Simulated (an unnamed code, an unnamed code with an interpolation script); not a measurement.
# From a coarse GW mesh to bands everywhere: Na3Sb (P6_3/mmc)

Aim: the G0W0 bands of Na3Sb (P6_3/mmc) along the symmetry lines, with the gap off the mesh.

Calculated with the unnamed code; LDA, Wannier functions and G0W0, plane waves, PAW.

### 1. Set-up

It takes space group P6_3/mmc (No. 194, hexagonal). The conventional cell has a = 5.355 Å, b = 5.355 Å, c = 9.496 Å, α = 90.00°, β = 90.00°, γ = 120.00°. Na has 3 Sb at 3.09 Å and 6 Na at 3.47 Å nearest. Nearest to Na lie 4 Sb at 3.16 to 3.47 Å and 7 Na at 3.17 to 3.47 Å. Nearest to Sb lie 11 Na at 3.09 to 3.47 Å. Farther neighbours are not listed.

The cell and positions come from the Crystallography Open Database and are kept as given unless a step says otherwise. Spin-orbit coupling is left out unless a step names it.

### 2. LDA bands

Levels along a band path, at the cheap level, show where the edges lie and whether the meshes to come will hold them.

This step: DFT, LDA, plane waves, PAW; PAW set soft_1.

Input file input.yaml:

```yaml
crystal:
  lattice:
    - [5.355, 0.0, 0.0]
    - [-2.6775, 4.6375660373, 0.0]
    - [0.0, 0.0, 9.496]
  atoms:
    - { symbol: Na, position: [0.0, 0.0, 0.25] }
    - { symbol: Na, position: [0.0, 0.0, 0.75] }
    - { symbol: Na, position: [0.3333333333, 0.6666666667, 0.583] }
    - { symbol: Na, position: [0.6666666667, 0.3333333333, 0.083] }
    - { symbol: Na, position: [0.3333333333, 0.6666666667, 0.917] }
    - { symbol: Na, position: [0.6666666667, 0.3333333333, 0.417] }
    - { symbol: Sb, position: [0.3333333333, 0.6666666667, 0.25] }
    - { symbol: Sb, position: [0.6666666667, 0.3333333333, 0.75] }
kpoints:
  mp_grid: { grid: [6, 6, 2] }
  band_path:
    path:
      - [[0.0, 0.0, 0.0], [0.5, 0.0, 0.0], [0.33333333, 0.33333333, 0.0], [0.0, 0.0, 0.0], [0.0, 0.0, 0.5], [0.5, 0.0, 0.5], [0.33333333, 0.33333333, 0.5], [0.0, 0.0, 0.5]]
      - [[0.5, 0.0, 0.5], [0.5, 0.0, 0.0]]
      - [[0.33333333, 0.33333333, 0.5], [0.33333333, 0.33333333, 0.0]]
    npoints: 10
hamiltonian:
  xc: lda
  pseudopotentials: { kind: paw, paw: { folder: soft_1 }, xc_functional: pbe }
scf:
  occupations: { method: fermi_dirac, width: 0.02 }
  n_extra_bands: 125
output:
  eigenvalues: true
  forces: true
  stress: true
  fatbands: true
  write_density: true
  write_potential: true
  elf: true
  volumetric_format: npy
```

Command:

```
dft run input.yaml --threads 2 --pin off --max-ram 92160MiB --backend cuda --events-out ev --progress --plain --runs-dir out --devices 1 --max-vram 13GiB
```

Numbers of over 12 decimals in the logs are rounded to 6 here.

Output:

```text
scf.n_extra_bands = 125 over 42 filled bands (N_el = 84.0): the run solves 167 bands
GPUs: using 1 of 1 available (devices: 1).
Engine: dft, x86_64-unknown-linux-gnu
Pseudopotentials: kind: paw
Pseudopotential: Na, paw, valence charge 9, recommended cutoff 420 eV (normal), soft_1/Na.paw
Pseudopotential: Sb, paw, valence charge 15, recommended cutoff 420 eV (normal), soft_1/Sb.paw
Functional definition: SPW92
  exchange = slater_x
  correlation = pw_c
device memory: the entry about to start is reckoned to put 4.7 GiB on a device that reports 39.4 GiB free (of which the cap on the GPU budget leaves the run 13.0 GiB)
GPU FFT provider: cuFFT
GPU libraries: cuBLAS 13.8.2, cuFFT 12.4.0, cuSOLVER 12.3.4
Crystal: 8 atoms, lattice volume = 235.825 Å³
Basis set: ecut = 420 eV, 4585 PW (Γ)
Bands: 167, of which v1, the nominal top of the filled ones, is band 42 counted from 1 (41 counted from 0)
Symmetry: 24 space group operations
Space group: P63/mmc (ITA 194), of the structure as read, at distance tolerance 6.2e-5 Å
k-points: 14 of 72
Non-local potential: Na, projectors of the file, l = 0: 3, l = 1: 2, l = 2: 1
Non-local potential: Sb, projectors of the file, l = 0: 2, l = 1: 2, l = 2: 2, l = 3: 1
PAW form: soft (Blöchl's): semilocal exchange-correlation on the pseudo side does not see the compensation charge
PAW frozen core: Na, regenerated for the run's functional, and the local potential with it (the file was generated under x = pbe(κ = 0.804, μ = 0.219515), c = pbe(β = 0.066725))
PAW frozen core: Sb, regenerated for the run's functional, and the local potential with it (the file was generated under x = pbe(κ = 0.804, μ = 0.219515), c = pbe(β = 0.066725))
PAW one-centre angular grid: Na, 110 points (default); XC on 64 Gauss nodes
PAW one-centre angular grid: Sb, 590 points (default); XC on 64 Gauss nodes
Initial density: superposition of atomic densities (chi_scale 0.1, normalization cell, long waves kept (reshape's long-wave potential 0.00 eV rms))
Initial wavefunctions: pseudopotential atomic-orbital guess
GPU buffer pool allocated for 82944 grid points (all kernels)
GPU transforms: local potential and band sums: pruned to the plane-wave sphere, on 36×36×64
Functional: x = slater, c = lda
SCF iter   1: F=—  HF=-21476.467948 eV  |F-HF|=—  |Δ(HF+E_count)|=         —  Δρ=3.56e-2  dr2=3.53e0  ethr=3.10e-3  ⟨swp⟩=6.0  Hψ=9248  notcnv=0  defer=1169
preconditioner: auto → Resta (q_TF=auto, 2.297 Å⁻¹)  ε∞=1.2  [insulator: Δε(μ)=1.027 eV  Ē_g=22.328 eV  σ=0.020 eV  W_gap=0.63  n_scr=36 (ndim 8)  ℏωp=9.7 eV  f_vac=0.000  D(μ)=0.96/eV (n_scr^D=2)  ε∞_Penn≈1.2]
SCF iter   2: F=—  HF=-21475.094421 eV  |F-HF|=—  |Δ(HF+E_count)|=    1.37e0  Δρ=1.03e-2  dr2=3.05e-1  ethr=3.10e-3  ⟨swp⟩=3.0  Hψ=3302  notcnv=0  defer=1648
SCF iter   3: F=—  HF=-21475.026609 eV  |F-HF|=—  |Δ(HF+E_count)|=   6.78e-2  Δρ=2.95e-3  dr2=2.25e-2  ethr=3.63e-4  ⟨swp⟩=3.0  Hψ=1284  notcnv=0  defer=1654
SCF iter   4: F=—  HF=-21475.026209 eV  |F-HF|=—  |Δ(HF+E_count)|=   4.00e-4  Δρ=2.09e-4  dr2=1.91e-4  ethr=2.68e-5  ⟨swp⟩=2.0  Hψ=831  notcnv=0  defer=1654
SCF iter   5: F=—  HF=-21475.025785 eV  |F-HF|=—  |Δ(HF+E_count)|=   4.24e-4  Δρ=4.47e-5  dr2=2.54e-6  ethr=2.28e-7  ⟨swp⟩=3.0  Hψ=1172  notcnv=0  defer=1654
SCF iter   6: F=—  HF=-21475.026130 eV  |F-HF|=—  |Δ(HF+E_count)|=   3.45e-4  Δρ=1.11e-5  dr2=1.42e-7  ethr=1.19e-10  ⟨swp⟩=17.9  Hψ=23315  notcnv=0
SCF iter   7: F=-21475.026130 eV  HF=-21475.026130 eV  |F-HF|=1.86e-9  |Δ(HF+E_count)|=   2.58e-8  Δρ=1.34e-6  dr2=5.81e-9  ethr=1.19e-10  ⟨swp⟩=8.2  Hψ=6431  notcnv=0
SCF 1 converged in 7 iterations: F = -21475.026130 eV  dr2 = 5.81e-9
[...]
device memory: the entry about to start is reckoned to put 4.3 GiB on a device that reports 39.3 GiB free (of which the cap on the GPU budget leaves the run 13.0 GiB)
NSCF: frozen V_eff on 93 k-points
SCF converged after 7 iterations
Free energy (F): -21475.026130 eV
Harris-Foulkes:  -21475.026130 eV  (|F-HF|=1.86e-9)
Internal energy: -21475.026125 eV  (E = F + TS)
E sigma→0 (E₀):  -21475.026127 eV
Entropy (-TS):   -0.000005 eV (-0.001 meV/atom)
Fermi energy:    3.585173 eV
--- Per-component energies (eV) ---
  E_band       = -1781.415618
  E_kinetic    = 1008.353094
  E_local      = -12776.246296  (includes V_loc(G=0)·N_el)
  E_nonlocal   = 2464.268502
  E_hartree    = 4653.661783
  E_xc         = -411.917985
  E_vxc        = -462.322514  (∫ρ·V_xc dr)
  E_paw        = -10443.647338  (= ΣΔE_a)
  E_vpaw       = -1322.792195  (= ΣTr[D̂ρ^β])
  E_aug_tail   = 0.000344  (compensation charges beyond the density's cutoff)
  E_ewald      = -5971.461191
  E_core_change = 1.962962  (= ΣΔE_core)
  E_smearing   = -0.000005  (= −TS)
  E_closure    = -0.000000  (closes the sum)
  Σ components = -21475.026130   (vs F -21475.026130, Δ=0.00e0)
--- Forces (eV/Å), atoms counted from 1 ---
  atom   1  Na     0.00000000    -0.00000000     0.00000000
  atom   2  Na     0.00000000     0.00000000     0.00000000
  atom   3  Na    -0.00000000    -0.00000000    -0.02231996
  atom   4  Na    -0.00000000     0.00000000    -0.02231996
  atom   5  Na    -0.00000000    -0.00000000     0.02231996
  atom   6  Na    -0.00000000     0.00000000     0.02231996
  atom   7  Sb     0.00000000    -0.00000000     0.00000000
  atom   8  Sb    -0.00000000     0.00000000     0.00000000
  max |Σ_I F_I| component: 2.05e-17 eV/Å
--- Stress (GPa, compression-positive) ---
       -1.634096       0.000000       0.000000
        0.000000      -1.634096       0.000000
        0.000000       0.000000      -1.393045
  P = ⅓ Tr σ = -1.5537 GPa (-15.537 kbar)
--- Band table (eV; the first three rows and the last of 14) ---
  k-point 0: bands = [... 38 lower, 3.2545, 3.2545, 3.4183, 3.4183, 3.7358, 5.1766, 7.0829, 7.1830, ... 121 higher]
  k-point 1: bands = [... 38 lower, 3.3348, 3.3348, 3.3348, 3.3348, 5.0147, 5.0147, 6.9449, 6.9449, ... 121 higher]
  k-point 2: bands = [... 38 lower, 2.6094, 3.0820, 3.1828, 3.3490, 4.6638, 5.8308, 6.6825, 6.8186, ... 121 higher]
  k-point 13: bands = [... 38 lower, 1.8576, 1.8576, 2.9317, 2.9317, 5.7137, 5.7137, 5.8244, 5.8244, ... 121 higher]
```

Wall time 18 s (1 × NVIDIA H100 80GB HBM3 (shared by 6 runs) with 2 threads of AMD EPYC 7R13 (Zen 3), shared host); peak memory 1.2 GiB; 20 s of CPU time.

The column dr2 measures how far the density is from self-consistency, as an energy; F and HF (Harris–Foulkes) agree once it is small.

Numbers from this step:

```
pressure             : -1.554 GPa
filled bands         : 42
gap                  : 0.3175 eV
valence top at       : Γ
conduction bottom at : Γ
least direct gap     : 0.3175 eV
```

The gap is direct, at Γ.

Electronic bands along the path, in eV, zero at the top of the highest nominally filled band:

```
    point  band 39  band 40  band 41  band 42  band 43  band 44  band 45  band 46
        Γ    -0.16    -0.16     0.00     0.00     0.32     1.76     3.66     3.76
  halfway    -1.24    -0.47    -0.29    -0.15     1.63     2.37     2.67     3.51
        M    -1.27    -0.71    -0.69    -0.31     1.82     1.84     2.11     3.62
  halfway    -1.17    -1.14    -0.76    -0.73     1.65     2.57     2.78     3.48
        K    -1.63    -1.19    -0.91    -0.91     1.44     3.47     3.63     3.63
  halfway    -1.40    -0.65    -0.41    -0.32     1.95     2.45     3.07     3.13
        Γ    -0.16    -0.16     0.00     0.00     0.32     1.76     3.66     3.76
  halfway    -0.14    -0.14    -0.02    -0.02     0.99     1.76     3.55     3.76
        A    -0.08    -0.08    -0.08    -0.08     1.60     1.60     3.53     3.53
  halfway    -0.82    -0.82    -0.32    -0.32     2.00     2.00     3.13     3.13
        L    -0.70    -0.70    -0.52    -0.52     1.43     1.43     2.81     2.81
  halfway    -1.09    -1.09    -0.53    -0.53     1.80     1.80     3.10     3.10
        H    -1.56    -1.56    -0.49    -0.49     2.30     2.30     2.41     2.41
  halfway    -0.82    -0.82    -0.54    -0.54     2.19     2.19     3.15     3.15
        A    -0.08    -0.08    -0.08    -0.08     1.60     1.60     3.53     3.53
jump to L    -0.70    -0.70    -0.52    -0.52     1.43     1.43     2.81     2.81
  halfway    -1.07    -0.64    -0.59    -0.38     1.35     1.78     2.75     2.97
        M    -1.27    -0.71    -0.69    -0.31     1.82     1.84     2.11     3.62
jump to H    -1.56    -1.56    -0.49    -0.49     2.30     2.30     2.41     2.41
  halfway    -1.75    -1.32    -0.69    -0.69     1.72     2.72     2.72     3.15
        K    -1.63    -1.19    -0.91    -0.91     1.44     3.47     3.63     3.63
```

ELF in the ac plane at fractional y = 0.333, with atoms of Na and Sb within 0.2 Å of it. It is the smooth field of the valence electrons, not physical close to the nuclei.

Ten even steps from '_' (0.02) to '@' (0.70), each cell a mean:
```
..________..::..________..::::
::______..==**##############++
==..____::**@@@@@@@@%%@@@@@@%%
**--....==%%@@@@##++++**%%@@@@
##--..::++@@@@##==....::++%%@@
%%--....++@@@@**::____..==##@@
##--....++@@@@**--____..==##@@
##--..::++@@@@%%++----==**@@@@
**::__..--##@@@@%%######@@@@@@
--..____::++%%@@@@@@@@@@@@%%##
..______..::====--::::--==++--
..________....____..::______..
..::::::::..____==####**::____
--++++++==::__..##**==##==____
**##%%%%##==____**##**##--__::
%%@@@@@@%%##::__..++**--____++
%%@@@@@@@@%%++..__________--##
@@@@@@@@@@%%**==..______::++##
@@@@@@@@@@%%**--________..==##
%%@@@@@@@@##==____..::____..**
##%%%%%%%%**..__==##%%**..__--
++**####**--__..##**==##==__..
::--====--..____**##**##--____
............____..++**--______
```
Columns run along a (5.4 Å), rows up along c (9.5 Å). Atoms in or near the plane, at fractional coordinates: Na at (0.67, 0.08), Na at (0.67, 0.42), Sb at (0.67, 0.75).

Electrostatic potential energy in the ac plane at fractional y = 0.333, with atoms of Na and Sb within 0.2 Å of it. With pseudopotentials it is smooth inside the atoms' cores, unlike the true potential.

Values in eV, 24 rows by 15 columns, each cell a mean:
```
  6   6   6   6   6   6   6   5   4   3   3   4   5   6   6
  6   6   5   5   6   7   7   7   6   5   5   6   6   7   7
  6   6   5   5   6   7   7   6   4   2   2   3   5   7   7
  7   6   6   6   6   7   6   3  -6 -17 -20 -12  -1   5   7
  7   6   6   6   6   6   4  -5 -25 -34 -35 -32 -16   1   6
  6   6   6   6   6   6   3 -12 -32 -36 -37 -35 -25  -3   5
  6   6   6   6   6   6   4 -10 -30 -35 -36 -34 -23  -2   5
  7   6   6   6   6   7   5  -1 -16 -29 -31 -25  -8   3   6
  7   6   5   6   6   7   7   5   1  -4  -6  -2   3   6   7
  6   6   5   5   6   7   7   7   6   5   4   5   6   7   7
  6   6   5   6   6   6   7   6   5   5   5   5   6   6   7
  6   6   6   6   6   6   6   5   3   0  -2   1   4   5   6
  6   7   7   7   6   6   5   2  -7 -33 -42 -20  -1   4   6
  7   7   7   7   7   6   5   0 -23 -57 -57 -47  -8   3   5
  7   7   7   7   7   6   5   1 -16 -52 -57 -38  -5   3   6
  7   7   7   7   7   7   6   4  -1 -11 -16  -5   2   5   6
  7   6   6   6   6   7   6   5   4   2   2   3   5   6   7
  6   6   5   5   6   7   7   6   5   4   4   5   6   6   7
  6   6   5   5   6   7   7   6   5   4   4   4   5   6   7
  7   6   6   6   7   7   6   5   2  -1  -2   1   3   5   6
  7   7   7   7   7   6   5   2  -7 -33 -42 -20  -1   4   6
  7   7   7   7   7   6   5   0 -23 -57 -57 -47  -8   3   6
  6   7   7   7   7   6   5   1 -16 -52 -57 -38  -5   3   5
  6   6   6   6   6   6   5   3  -1 -11 -16  -5   2   4   6
```
Columns run along a (5.4 Å; values clipped at the 3rd and 97th percentile), rows up along c (9.5 Å). Atoms in or near the plane, at fractional coordinates: Na at (0.67, 0.08), Na at (0.67, 0.42), Sb at (0.67, 0.75).

### 3. Wannier functions (Na:3s Sb:5p) on 12×12×4

Localised functions give a small Hamiltonian that interpolates between mesh points at no cost.

This step: maximally localised Wannier functions, LDA, plane waves, PAW; PAW set soft_1.

input.yaml, the sections that differ from step 2:

```yaml
kpoints:
  mp_grid: { grid: [6, 6, 2] }
scf:
  occupations: { method: fixed }
  n_extra_bands: 125
output:
  wannier:
    kmesh: [12, 12, 4]
    projections: [{ species: Na, l: s, shell: 3 }, { species: Sb, l: p, shell: 5 }]
    minimise: true
    write_hr: true
    seedname: w
    conv_tol: 1.0e-06
    max_iter: 20000
    stability_check: false
    disentanglement:
      window: [0.99, 11.1]
      frozen_window: [0.99, 4.84]
      conv_tol: 1.0e-08
# crystal, hamiltonian: as in step 2
```

Output:

```text
[...]
GPUs: using 1 of 1 available (devices: 1).
[...]
GPU FFT provider: cuFFT
GPU libraries: cuBLAS 13.8.2, cuFFT 12.4.0, cuSOLVER 12.3.4
Crystal: 8 atoms, lattice volume = 235.825 Å³
Basis set: ecut = 420 eV, 4585 PW (Γ)
Bands: 167, of which v1, the nominal top of the filled ones, is band 42 counted from 1 (41 counted from 0)
Symmetry: 24 space group operations
[...]
k-points: 14 of 72
[...]
GPU buffer pool allocated for 82944 grid points (all kernels)
[...]
SCF iter   1: F=—  HF=-21476.467844 eV  |F-HF|=—  |Δ(HF+E_count)|=         —  Δρ=3.56e-2  dr2=3.52e0  ethr=3.10e-3  ⟨swp⟩=4.6  Hψ=7975  notcnv=0  defer=1715
[...]
SCF iter   8: F=-21475.026130 eV  HF=-21475.026130 eV  |F-HF|=5.42e-10  |Δ(HF+E_count)|=   1.54e-8  Δρ=7.35e-7  dr2=1.54e-9  ethr=1.04e-10  ⟨swp⟩=1.0  Hψ=3584  notcnv=0
SCF 1 converged in 8 iterations: F = -21475.026130 eV  dr2 = 1.54e-9
[...]
NSCF: frozen V_eff on 14 k-points
the band table was solved once the SCF had ended and its energy, with any forces and stress, was formed, with the checks that follow a solve (7825 applications of the Hamiltonian). They found nothing against the state; the energy, forces and stress were not computed again (output.eigenvalues in the input reference)
[...]
the Wannier pass solved 61 of the 576 points of its mesh, and has the states at the others by symmetry: states obtained by the crystal's operations at points that were solved too leave a residual of 4.92e-13 eV (read by the count's bands and the next), within 6.67e-6 eV
SCF converged after 8 iterations
Free energy (F): -21475.026130 eV
[...]
Internal energy: -21475.026130 eV  (E = F + TS)
E sigma→0 (E₀):  -21475.026130 eV
Fermi energy:    3.418320 eV
[...]
--- Band table (eV; the first three rows and the last of 14) ---
  k-point 0: bands = [... 38 lower, 3.2546, 3.2546, 3.4183, 3.4183, 3.7358, 5.1766, 7.0829, 7.1830, ... 121 higher]
  k-point 1: bands = [... 38 lower, 3.3349, 3.3349, 3.3349, 3.3349, 5.0147, 5.0147, 6.9449, 6.9449, ... 121 higher]
  k-point 2: bands = [... 38 lower, 2.6094, 3.0820, 3.1828, 3.3491, 4.6638, 5.8309, 6.6825, 6.8186, ... 121 higher]
  k-point 13: bands = [... 38 lower, 1.8576, 1.8576, 2.9317, 2.9317, 5.7137, 5.7137, 5.8244, 5.8244, ... 121 higher]
Wannier search: line search 1 of at most 20000: gauge-dependent spread (as the search counts it) 6.2467828 Å², largest recent change 8.2e-1 Å² against conv_tol 1.0e-6 Å², 0 stops escaped
WARN: <dir> 650 periodic images of 596 elements of H(R) lie 4.88e-4 to 1.95e-3 Å beyond their element's nearest image, near the 9.77e-4 Å window within which an element is shared among its images; whether they share it moves the interpolated H(k) by 2.2e-3 eV (Frobenius norm, root mean square over the Brillouin zone); at the model's own mesh points H(k) does not change
```

The job ended after 42 s (1 × NVIDIA H100 80GB HBM3 (shared by 6 runs) with 2 threads; peak memory 3 GiB).

Numbers from this step:

| Property | Result |
| --- | --- |
| gauge-invariant spread | 61.02 Å² |
| diagonal spread | 0.3111 Å² |
| off-diagonal spread | 4.671 Å² |
| total spread | 66.00 Å² |
| least projectability | 0.3724 |
| localisation steps | 43 |
| disentanglement steps | 712 |
| r.m.s. interpolation error | 9.28e-4 eV |
| r.m.s. error near the gap | 9.03e-4 eV |

Near the gap the model misses directly solved bands by 0.9 meV r.m.s. and by 8 meV at most in the window tested. This tests the starting bands, not the corrections carried with them.

Wannier functions, by row:

| function | x (Å) | y (Å) | z (Å) | spread (Å²) | nearest atom | distance (Å) |
| --- | --- | --- | --- | --- | --- | --- |
| 1 | 0 | 0 | 2.374 | 7.984 | Na1 | 0 |
| 2 | 0 | 0 | 7.122 | 7.984 | Na2 | 0 |
| 3 | 0 | 3.092 | 6.06 | 6.798 | Na3 | 0.523 |
| 4 | 2.677 | 1.546 | 1.312 | 6.798 | Na4 | 0.523 |
| 5 | 0 | 3.092 | 8.184 | 6.798 | Na5 | 0.523 |
| 6 | 2.677 | 1.546 | 3.436 | 6.798 | Na6 | 0.523 |
| 7 | 0 | 3.092 | 2.374 | 3.797 | Sb7 | 0 |
| 8 | 0 | 3.087 | 2.374 | 3.812 | Sb7 | 0.005 |
| 9 | 0 | 3.096 | 2.374 | 3.812 | Sb7 | 0.005 |
| 10 | 2.678 | 1.546 | 7.122 | 3.797 | Sb8 | 0 |
| 11 | 2.677 | 1.551 | 7.122 | 3.812 | Sb8 | 0.005 |
| 12 | 2.677 | 1.541 | 7.122 | 3.812 | Sb8 | 0.005 |

Frozen up to 1.42 eV; above it the model need not follow the bands. Electronic bands along the path, in eV, zero at the valence-band top:

| point | band 39 | band 40 | band 41 | band 42 | band 43 | band 44 | band 45 | band 46 |
| --- | --- | --- | --- | --- | --- | --- | --- | --- |
| Γ | -0.16 | -0.16 | 0.00 | 0.00 | 0.32 | 1.76 | 4.16 | 5.32 |
| halfway | -1.24 | -0.47 | -0.29 | -0.15 | 1.72 | 2.52 | 3.51 | 3.69 |
| M | -1.27 | -0.71 | -0.69 | -0.31 | 1.85 | 2.31 | 2.40 | 3.92 |
| halfway | -1.17 | -1.14 | -0.76 | -0.73 | 2.71 | 2.96 | 3.17 | 3.87 |
| K | -1.63 | -1.19 | -0.91 | -0.91 | 3.52 | 3.63 | 3.63 | 4.04 |
| halfway | -1.40 | -0.65 | -0.41 | -0.32 | 2.21 | 3.08 | 3.40 | 3.64 |
| Γ | -0.16 | -0.16 | 0.00 | 0.00 | 0.32 | 1.76 | 4.16 | 5.32 |
| halfway | -0.14 | -0.14 | -0.02 | -0.02 | 0.99 | 1.76 | 3.89 | 4.55 |
| A | -0.08 | -0.08 | -0.08 | -0.08 | 1.60 | 1.60 | 3.68 | 3.68 |
| halfway | -0.82 | -0.82 | -0.32 | -0.32 | 2.09 | 2.09 | 3.17 | 3.17 |
| L | -0.70 | -0.70 | -0.52 | -0.52 | 1.47 | 1.47 | 2.81 | 2.81 |
| halfway | -1.09 | -1.09 | -0.53 | -0.53 | 2.03 | 2.03 | 3.33 | 3.33 |
| H | -1.56 | -1.56 | -0.49 | -0.49 | 2.47 | 2.47 | 4.10 | 4.10 |
| halfway | -0.82 | -0.82 | -0.54 | -0.54 | 2.30 | 2.30 | 3.40 | 3.40 |
| A | -0.08 | -0.08 | -0.08 | -0.08 | 1.60 | 1.60 | 3.68 | 3.68 |
| jump to L | -0.70 | -0.70 | -0.52 | -0.52 | 1.47 | 1.47 | 2.81 | 2.81 |
| halfway | -1.07 | -0.64 | -0.59 | -0.38 | 1.35 | 1.85 | 2.95 | 3.07 |
| M | -1.27 | -0.71 | -0.69 | -0.31 | 1.85 | 2.31 | 2.40 | 3.92 |
| jump to H | -1.56 | -1.56 | -0.49 | -0.49 | 2.47 | 2.47 | 4.10 | 4.10 |
| halfway | -1.75 | -1.32 | -0.69 | -0.69 | 2.95 | 2.95 | 3.66 | 4.35 |
| K | -1.63 | -1.19 | -0.91 | -0.91 | 3.52 | 3.63 | 3.63 | 4.04 |

The same for Kohn-Sham, solved directly:

```
point  band 39  band 40  band 41  band 42  band 43  band 44  band 45  band 46
    Γ    -0.16    -0.16     0.00     0.00     0.32     1.76     3.66     3.76
    M    -1.27    -0.71    -0.69    -0.31     1.82     1.84     2.11     3.62
    K    -1.63    -1.19    -0.91    -0.91     1.44     3.47     3.63     3.63
    Γ    -0.16    -0.16     0.00     0.00     0.32     1.76     3.66     3.76
    A    -0.08    -0.08    -0.08    -0.08     1.60     1.60     3.53     3.53
    L    -0.70    -0.70    -0.52    -0.52     1.43     1.43     2.81     2.81
    H    -1.56    -1.56    -0.49    -0.49     2.30     2.30     2.41     2.41
    A    -0.08    -0.08    -0.08    -0.08     1.60     1.60     3.53     3.53
    L    -0.70    -0.70    -0.52    -0.52     1.43     1.43     2.81     2.81
    M    -1.27    -0.71    -0.69    -0.31     1.82     1.84     2.11     3.62
    H    -1.56    -1.56    -0.49    -0.49     2.30     2.30     2.41     2.41
    K    -1.63    -1.19    -0.91    -0.91     1.44     3.47     3.63     3.63
```

(Part 1 of 3 ends here.)

[Paths, hosts, dates, memory and timing lines, banners, echoed tables and standing remarks are left out of the program output.]

[Logs are printed without paths, hosts, clocks, repeated set-up lines and the standing remarks that a program may print on its own settings, such as how far it seeks lower states.]

[Runs of the session that timed out or met a known fault of the program may be left out.]

[Hosts, paths, dates, database ids (printed as entryN), source tags and the programs' standing remarks are cut or masked in the printed files.]
